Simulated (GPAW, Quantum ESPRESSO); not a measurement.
# KTaO3 (Pm-3m): the O K absorption edge, part 3 of 6

Aim: the O K edge of KTaO3 (Pm-3m) by two routes, a Lanczos recursion (XSpectra) and a sum over empty bands (GPAW), to see which features are robust.

Quantum ESPRESSO 7.5 and GPAW 26.7.0; core-hole supercells, plane-wave PAW PBE.

So far. Step 2 (Ground state of the crystal (Quantum ESPRESSO)): The mesh shows a gap of 2.28 eV, so the hole is first treated in a charged cell, without the excited electron. Step 3 (Spectrum without a core hole, O atom 3 (Quantum …): Main maxima below 24 eV (height): 2.5 eV (1.60), 9.2 eV (2.35), 11.7 eV (1.30), 13.3 eV (1.85) and 20.9 eV (1.26).

## Step 8: Spectrum with FCH, O atom 3 (Quantum ESPRESSO)

Level of this step: X-ray absorption near-edge structure, plane-wave PAW PBE, one-electron final states by a Lanczos continued fraction (Quantum ESPRESSO).

The Lanczos recursion gives the spectrum without computing empty bands; each polarisation needs a run of its own on the full k mesh. xe0 is set between filled and empty states, and states below it are cut. The file of filecore holds the core orbital, taken from the hole-free data set.

The input, xspectra.in:

```
&input_xspectra
   calculation='xanes_dipole', edge='K'
   prefix='x', outdir='tmp', xiabs=3, xe0=9.8952
   xonly_plot=.false., x_save_file='xanes.sav'
   xniter=3000, xcheck_conv=20, xerror=0.005
   xcoordcrys=.false., xepsilon(1)=1, xepsilon(2)=0, xepsilon(3)=0
/
&plot
   xnepoint=413, xemin=-10, xemax=45, terminator=.true., cut_occ_states=.true.
   xgamma=0.4
/
&pseudos
   filecore='../O.wfc'
/
&cut_occ
   cut_desmooth=0.1, cut_stepl=0.05, cut_stepu=0.05, cut_ierror=1e-5
/
4 4 4 0 0 0
```

xspectra_1.in, as its differences from xspectra.in of step 8:

```diff
@@ -5,3 +5,3 @@
    xniter=3000, xcheck_conv=20, xerror=0.005
-   xcoordcrys=.false., xepsilon(1)=1, xepsilon(2)=0, xepsilon(3)=0
+   xcoordcrys=.false., xepsilon(1)=0, xepsilon(2)=0, xepsilon(3)=1
 /
```

The run is started by

```
> OMP_NUM_THREADS=1 mpirun --oversubscribe --bind-to none -np 4 xspectra.x -nk 4 -in xspectra.in > xspectra.out
```

Log:

```text
     [... banner and references ...]
Reading input_file

     calculation: xanes_dipole

     xepsilon  [cartesian coordinates]:   1.000000   0.000000   0.000000

     xonly_plot: FALSE
        => complete calculation: Lanczos + spectrum plot

     filecore (core-wavefunction file): ../O.wfc

     main plot parameters:
        cut_occ_states: TRUE
        gamma_mode:  constant
        -> using xgamma [eV]:  0.40
        xemin [eV]: -10.00
        xemax [eV]:  45.00
        xnepoint:  413
        xe0 [eV]:   9.895200 (energy zero read in input file)

     WARNING: variable ef_r is obsolete

                      Reading SCF save directory: x.save

     tmp/x.save/

     Exchange-correlation= PBE
                           (   1   4   3   4   0   0   0)

     G-vector sticks info

                           Getting the Fermi energy

     From SCF save directory:
        ehomo [eV]:    8.8665 (highest occupied level)
        elumo [eV]:   10.9239 (lowest occupied level)
        ef    [eV]:    8.8665

     -> ef (in eV) will be written in x_save_file

                           Energy zero of the spectrum

     -> ef will NOT be used as energy zero of the spectrum
       (because xe0 read in input file)

     G-vector sticks info

     bravais-lattice index     =            0
     lattice parameter (alat)  =      13.0541  a.u.
     unit-cell volume          =    1712.4585 (a.u.)^3
     number of atoms/cell      =           20
     number of atomic types    =            4
     number of electrons       =       160.00
     number of Kohn-Sham states=           84
     kinetic-energy cutoff     =      50.0000  Ry
     charge density cutoff     =     360.0000  Ry
     Exchange-correlation= PBE
                           (   1   4   3   4   0   0   0)

     celldm(1)=  13.054111  celldm(2)=   0.000000  celldm(3)=   0.000000
     celldm(4)=   0.000000  celldm(5)=   0.000000  celldm(6)=   0.000000

     crystal axes: (cart. coord. in units of alat)
               a(1) = (   0.577350   0.577350   0.577350 )
               a(2) = (  -0.577350   0.577350  -0.577350 )
               a(3) = (  -0.577350   0.577350   0.577350 )

     reciprocal axes: (cart. coord. in units 2 pi/alat)
               b(1) = (  0.866025  0.866025  0.000000 )
               b(2) = ( -0.000000  0.866025 -0.866025 )
               b(3) = ( -0.866025  0.000000  0.866025 )

     PseudoPot. #1 for Ta:     Pseudo is Projector augmented-wave + core cor, Zval = 13.0

     ../pp/K.pbe-spn-kjpaw.UPF
     Pseudo is Projector augmented-wave + core cor, Zval =  9.0
     Shape of augmentation charge: PSQ
     Using radial grid of 1165 points,  6 beta functions with:
                l(1) =   0
                l(2) =   0
                l(3) =   1
                l(4) =   1
                l(5) =   2
[...]
Q(r) pseudized with 0 coefficients

     ../pp/O.pbe-n-kjpaw-1sch.UPF
     Pseudo is Projector augmented-wave + core cor, Zval =  7.0
     Shape of augmentation charge: PSQ
     Using radial grid of 1095 points,  4 beta functions with:
[...]
Q(r) pseudized with 0 coefficients

     ../pp/O.pbe-n-kjpaw.UPF
     Pseudo is Projector augmented-wave + core cor, Zval =  6.0
     Shape of augmentation charge: PSQ
     Using radial grid of 1095 points,  4 beta functions with:
[...]
l(2) =   0
                l(3) =   1
                l(4) =   1
     Q(r) pseudized with 0 coefficients

     atomic species   valence    mass     pseudopotential
     Ta               13.00     1.00000     Ta( 1.00)
     K                 9.00     1.00000     K ( 1.00)
     O0                7.00     1.00000     O ( 1.00)
     O                 6.00     1.00000     O ( 1.00)

     16 Sym. Ops., with inversion, found

   Cartesian axes

     site n.     atom                  positions (alat units)
         1        Ta     tau(   1) = (   0.0000000   0.0000000   0.0000000  )
         2        Ta     tau(   2) = (   0.0000000   0.5773503   0.0000000  )
[...]
k(    5) = (  -0.0000000   0.2165064  -0.2165064), wk =   0.0312500
[...]
k(   62) = (   0.4330127   1.2990381  -0.4330127), wk =   0.0312500
        k(   63) = (   0.2165064   1.2990381  -0.2165064), wk =   0.0312500
        k(   64) = (  -0.0000000   1.2990381   0.0000000), wk =   0.0312500

     Dense  grid:   197877 G-vectors     FFT dimensions: (  80,  80,  80)

     Smooth grid:    81661 G-vectors     FFT dimensions: (  60,  60,  60)

     The potential is recalculated from file :
     tmp/x.save/charge-density

     Starting wfcs are  120 atomic wfcs
     Checking if some PAW data can be deallocated...

               Reading core wavefunction file for the absorbing atom

     ../O.wfc successfully read

                              Attributing the PAW radii
                     for the absorbing atom [units: Bohr radius]

        PAW proj 1: r_paw(l= 0)= 1.95  (1.5*r_cut)
        PAW proj 2: r_paw(l= 0)= 1.95  (1.5*r_cut)
        PAW proj 3: r_paw(l= 1)= 2.03  (1.5*r_cut)
        PAW proj 4: r_paw(l= 1)= 2.03  (1.5*r_cut)

        NB: The calculation will not necessary use all these r_paw values.
            - For a edge in the electric-dipole approximation,
              only the r_paw(l=1) values are used.
            - For a K edge in the electric-quadrupole approximation,
              only the r_paw(l=2) values are used.

            - For a L2 or L3 edge in the electric-quadrupole approximation,

              all projectors (s, p and d) are used.

     init_gipaw_1: projectors nearly linearly dependent:
     ntyp =  1, l/n1/n2 =  1 2 1  0.99601458
     init_gipaw_1: projectors nearly linearly dependent:
     ntyp =  1, l/n1/n2 =  2 2 1  0.99577867

                          Starting XANES calculation
                     in the electric dipole approximation

     Method of calculation based on the Lanczos recursion algorithm
        - STEP 1: Construction of a kpoint-dependent Lanczos basis,
          in which the Hamiltonian is tridiagonal (each 'iter'
          corresponds to the calculation of one more Lanczos vector)
        - STEP 2: Calculation of the cross-section as a continued fraction
          averaged over the k-points.

     ... Begin STEP 1 ...

        Radial transition matrix element(s) used in the calculation of the
        initial vector of the Lanczos basis (|tilde{phi}_abs> normalized)
        | For PAW proj. (l=1) #1: radial matrix element =   0.158955460
        | For PAW proj. (l=1) #2: radial matrix element =   0.203554481

NB: the    16 k-point are not all listed below because npool=  4
        |-------------------------------------------------------------
        ! k-point #     1:  ( 0.0000,  0.0000,  0.0000),  0.0312,   1
        |-------------------------------------------------------------
 okvan= T
        |   Norm of the initial Lanczos vector: 0.10977552E+00
        |   Estimated error at iter     20:   1.00540114
        |   Estimated error at iter     40:   0.25045971
        |   Estimated error at iter     60:   0.42957922
        |   Estimated error at iter     80:   0.41352034
        |   Estimated error at iter    100:   0.08494254
[...]
!   => CONVERGED at iter    300 with error=  0.00423912
        |-------------------------------------------------------------
        ! k-point #     2:  (-0.2165,  0.0000,  0.2165),  0.0312,   1
        |-------------------------------------------------------------
 okvan= T
        |   Norm of the initial Lanczos vector: 0.10980460E+00
[...]
!   => CONVERGED at iter    460 with error=  0.00441567
        |-------------------------------------------------------------
     [... 13 further k-points ...]
        ! k-point #    16:  (-0.6495,  0.6495,  0.0000),  0.0312,   1
        |-------------------------------------------------------------
 okvan= T
        |   Norm of the initial Lanczos vector: 0.10980473E+00
[...]
|   Estimated error at iter    420:   0.01167922
        |   Estimated error at iter    440:   0.00946306
        |   Estimated error at iter    460:   0.01964058
        !   => CONVERGED at iter    480 with error=  0.00397393

     Results of STEP 1 successfully written in x_save_file
     x_save_file name:
     ->  xanes.sav
     x_save_file version:  2

     ... End STEP 1 ...

     ... Begin STEP 2 ...

     The spectrum is calculated using the following parameters:
        xe0 [eV]:    9.8952
        the occupied states are elimintate from the spectrum
        xemin [eV]: -10.00
        xemax [eV]:  45.00
        xnepoint:  413
        constant broadening parameter [eV]:    0.400
        Core level energy [eV]:  -543.1
         (from electron binding energy of neutral atoms in X-ray data booklet)

     Cross-section successfully written in xanes.dat

     ... End STEP 2 ...

                                END JOB XSpectra
```

Elapsed: 4.5 min, on 4 MPI ranks of Arm Neoverse V1, shared host; peak memory 0.28 GiB; 18 min of CPU time.

The O K spectrum, O atom 3, full core hole (charged cell) (energy from the lowest empty level; intensity scaled to a mean of 1 over the first 20 eV; the points at xe0, where the cut of filled states can leave a spike, are interpolated):

```
E (eV)  intensity
  -2.0       0.05
  -1.0       0.08
   0.0       0.17
   1.0       0.61
   2.0       1.28
   3.0       0.76
   4.0       0.48
   5.0       0.76
   6.0       1.29
   7.0       2.16
   8.0       2.52
   9.0       1.78
  10.0       0.97
  11.0       0.82
  12.0       1.17
  13.0       1.24
  14.0       0.96
  15.0       0.51
  16.0       0.36
  17.0       0.37
  18.0       0.48
  19.0       0.85
  20.0       1.02
  21.0       1.24
  22.0       0.77
  23.0       0.45
  24.0       0.34
  25.0       0.26
  26.0       0.30
  27.0       0.48
  28.0       0.90
  29.0       0.79
  30.0       0.85
  31.0       0.84
  32.0       1.11
```

Main maxima below 24 eV (height): 2.3 eV (1.63), 7.7 eV (2.62), 12.6 eV (1.36), 19.0 eV (0.85) and 20.6 eV (1.49). 

The hole costs E(hole) − E(ground) = 527.05 eV, and the lowest empty level of the hole cell lies at 10.92 eV, which puts the zero at 537.97 eV. One term is added: -8.91 eV, since the hole is spin-paired here and a spin-polarised one costs that much less in the free atom (computed apart). The photon energy is then 529.06 eV. The functional and the charged cell's background leave an error of a few eV in such absolute values.

## Step 9: Another broadening

The final state's lifetime shortens with energy, so measured features broaden above the edge; the saved Lanczos coefficients are redrawn with a width that grows.

The input, xspectra_plot.in:

```
&input_xspectra
   calculation='xanes_dipole', edge='K'
   prefix='x', outdir='tmp', xiabs=3, xe0=9.8952
   xonly_plot=.true., x_save_file='xanes.sav'
   xniter=3000, xcheck_conv=20, xerror=0.005
   xcoordcrys=.false., xepsilon(1)=1, xepsilon(2)=0, xepsilon(3)=0
/
&plot
   xnepoint=413, xemin=-10, xemax=45, terminator=.true., cut_occ_states=.true.
   gamma_mode='variable', gamma_energy(1)=4, gamma_energy(2)=25, gamma_value(1)=0.3, gamma_value(2)=2.5
/
&pseudos
   filecore='../O.wfc'
/
&cut_occ
   cut_desmooth=0.1, cut_stepl=0.05, cut_stepu=0.05, cut_ierror=1e-5
/
4 4 4 0 0 0
```

The run is started by

```
> OMP_NUM_THREADS=1 xspectra.x -in xspectra_plot.in > xspectra_plot.out
```

Log:

```text
     [... banner and references ...]
Reading input_file
     -------------------------------------------------------------------------

     calculation: xanes_dipole

     xonly_plot: TRUE
        => only the spectrum plot

     main plot parameters:
        cut_occ_states: TRUE
        gamma_mode:  variable
        -> first, constant up to point ( 4.00, 0.30) [eV]
        -> then, linear up to point (25.00, 2.50) [eV]
        -> finally, constant up to xemax
        xemin [eV]: -10.00
        xemax [eV]:  45.00
        xnepoint:  413
[...]
xemin [eV]: -10.00
        xemax [eV]:  45.00
        xnepoint:  413
        energy-dependent broadening parameter:
         -> first, constant up to point ( 4.00, 0.30) [eV]
         -> then, linear up to point (25.00, 2.50) [eV]
         -> finally, constant up to xemax
        Core level energy [eV]:  -543.1
         (from electron binding energy of neutral atoms in X-ray data booklet)

     Cross-section successfully written in xanes.dat

     -------------------------------------------------------------------------
                                END JOB XSpectra
     -------------------------------------------------------------------------
[key lines of the parts left out:]
Fermi level [eV]:   8.8665
```

Run time: 2.6 s. Hardware: 1 MPI rank; peak memory 0.04 GiB.

With a Lorentzian half width 0.3 eV up to 4 eV, rising linearly to 2.5 eV at 25 eV (counted from xe0, 1.0 eV below the zero used here), the maxima are 2.3 eV (1.90), 7.7 eV (2.15), 12.2 eV (1.09) and 20.3 eV (0.81).

## Step 10: Supercell with XCH, O atom 3 (Quantum ESPRESSO)

The holes are 6.9 Å apart. The excited electron is kept in the cell, where it fills the lowest empty states and screens the hole.

Changed against the first core-hole run: core hole to XCH.

The input, scf.in:

```
&control
   calculation='scf', prefix='x', pseudo_dir='../pp', outdir='tmp', tprnfor=.true.
/
&system
   ibrav=0, nat=20, ntyp=4, nbnd=100
   ecutwfc=50, ecutrho=360
   occupations='smearing', smearing='gaussian', degauss=0.003
/
&electrons
   conv_thr=2.0e-07, electron_maxstep=120
   mixing_beta=0.5
/
ATOMIC_SPECIES
Ta 1.0 Ta.pbe-spn-kjpaw.UPF
K 1.0 K.pbe-spn-kjpaw.UPF
O0 1.0 O.pbe-n-kjpaw-1sch.UPF
O 1.0 O.pbe-n-kjpaw.UPF
CELL_PARAMETERS angstrom
  3.98830000 3.98830000 3.98830000
  -3.98830000 3.98830000 -3.98830000
  -3.98830000 3.98830000 3.98830000
ATOMIC_POSITIONS crystal
Ta   0.00000000 0.00000000 0.00000000
Ta   0.50000000 0.50000000 0.00000000
Ta   0.00000000 0.50000000 0.50000000
Ta   0.50000000 0.00000000 0.50000000
K    0.50000000 0.00000000 0.00000000
K    0.00000000 0.50000000 0.00000000
K    0.50000000 0.50000000 0.50000000
K    0.00000000 0.00000000 0.50000000
O0   0.00000000 0.75000000 0.25000000
O    0.50000000 0.25000000 0.25000000
O    0.00000000 0.25000000 0.75000000
O    0.50000000 0.75000000 0.75000000
O    0.25000000 0.25000000 0.00000000
O    0.75000000 0.75000000 0.00000000
O    0.25000000 0.75000000 0.50000000
O    0.75000000 0.25000000 0.50000000
O    0.25000000 0.00000000 0.75000000
O    0.75000000 0.50000000 0.75000000
O    0.25000000 0.50000000 0.25000000
O    0.75000000 0.00000000 0.25000000
K_POINTS automatic
3 3 3 0 0 0
```

The run is started by

```
> OMP_NUM_THREADS=1 mpirun --oversubscribe --bind-to none -np 4 pw.x -nk 4 -in scf.in > scf.out
```

Log:

```text
     [... banner and references ...]
[banner, memory and clock lines left out]
using ibrav=0 with symmetry is DISCOURAGED, use correct ibrav instead

     G-vector sticks info

     bravais-lattice index     =            0
     lattice parameter (alat)  =      13.0541  a.u.
     unit-cell volume          =    1712.4585 (a.u.)^3
     number of atoms/cell      =           20
     number of atomic types    =            4
     number of electrons       =       161.00
     number of Kohn-Sham states=          100
     kinetic-energy cutoff     =      50.0000  Ry
     charge density cutoff     =     360.0000  Ry
     scf convergence threshold =      2.0E-07
     mixing beta               =       0.5000
     number of iterations used =            8  plain     mixing
     Exchange-correlation= SLA  PW   PBX  PBC
                           (   1   4   3   4   0   0   0)

     celldm(1)=  13.054111  celldm(2)=   0.000000  celldm(3)=   0.000000
     celldm(4)=   0.000000  celldm(5)=   0.000000  celldm(6)=   0.000000

     crystal axes: (cart. coord. in units of alat)
               a(1) = (   0.577350   0.577350   0.577350 )
               a(2) = (  -0.577350   0.577350  -0.577350 )
               a(3) = (  -0.577350   0.577350   0.577350 )

     reciprocal axes: (cart. coord. in units 2 pi/alat)
               b(1) = (  0.866025  0.866025  0.000000 )
               b(2) = ( -0.000000  0.866025 -0.866025 )
               b(3) = ( -0.866025  0.000000  0.866025 )

     PseudoPot. #1 for Ta:     Pseudo is Projector augmented-wave + core cor, Zval = 13.0

     ../pp/K.pbe-spn-kjpaw.UPF
     Pseudo is Projector augmented-wave + core cor, Zval =  9.0
[...]
Davidson diagonalization with overlap
     ethr =  3.82E-10,  avg # of iterations =  2.0

     End of self-consistent calculation

          k = 0.0000 0.0000 0.0000 ( 10149 PWs)   bands (ev):

   -58.6147 -58.6138 -58.2195 -58.2189 -25.4010 -25.2720 -25.1021 -25.1021
   -25.0990 -25.0990 -24.7876 -24.7694 -24.7694 -24.7648 -24.7648 -24.6942
   -18.5846 -18.5420 -18.5420 -18.5416 -12.9514  -8.5066  -8.1476  -8.1411
[...]
11.1943  11.1943  11.2872  13.6348  13.6348  14.0479  14.0842  14.0842
    14.2446  15.0549  15.3404  15.3405  15.4447  15.6542  15.9108  16.6144
    16.7506  16.7550  16.8107  16.8757

     [... bands of 5 further k-points ...]

     the Fermi energy is    11.8613 ev

!    total energy              =   -3872.98250316 Ry
     total all-electron energy =   -131425.206802 Ry
     estimated scf accuracy    <       0.00000010 Ry
     smearing contrib. (-TS)   =      -0.00055336 Ry
     internal energy E=F+TS    =   -3872.98194980 Ry

     The total energy is F=E-TS. E is the sum of the following terms:
     one-electron contribution =    -279.43171910 Ry
     hartree contribution      =     235.38419725 Ry
     xc contribution           =    -300.29191468 Ry
     ewald contribution        =    -837.79397227 Ry
     one-center paw contrib.   =   -2690.84854100 Ry

     convergence has been achieved in  13 iterations

     Forces acting on atoms (cartesian axes, Ry/au):

     atom    1 type  1   force =    -0.00000000    0.00000000   -0.18530871
     atom    2 type  1   force =     0.00000000    0.00000000    0.00000000
     atom    3 type  1   force =     0.00000000   -0.00000000    0.18530871
[...]
atom   19 type  4   force =    -0.02358894   -0.00000000   -0.01622517
     atom   20 type  4   force =     0.02358894   -0.00000000    0.01622517

     Total force =     0.275292     Total SCF correction =     0.000270

     XML data file, charge density, pseudopotentials, collected wavefunctions
```

Run time: 1.9 min. Hardware: 4 MPI ranks; peak memory 0.43 GiB.

Energy with the hole: -1788131.032 eV, cores included.

## Step 11: Excitation energy, O atom 3 (Quantum ESPRESSO)

With the excited electron kept in the cell the system stays neutral, and the energy difference is an excitation energy by itself. In a small cell that electron takes up a good share of the lowest empty band, or all of one, which shifts the value from the true onset.

The total-energy difference is 538.40 eV. With the free-atom term of -8.91 eV for this edge, the photon energy is 529.49 eV.

[end of part 3 of 6]

[Banner, clock and machine lines of the logs are left out without a mark of their own.]

[Logs are printed without paths, hosts, clocks, repeated set-up lines and the standing remarks that a program may print on its own settings, such as how far it seeks lower states.]

[Hosts, paths, dates, database ids (printed as entryN), source tags and the programs' standing remarks are cut or masked in the printed files.]

[Lists of maxima count a maximum above −3 eV only where it reaches 4 % of the highest in the window and stands out from its surroundings by 2 % of it (1.5 % where it reaches 55 %); shoulders and weaker maxima are passed over, and of the rest the first, up to two pre-edge ones and the few strongest are named.]
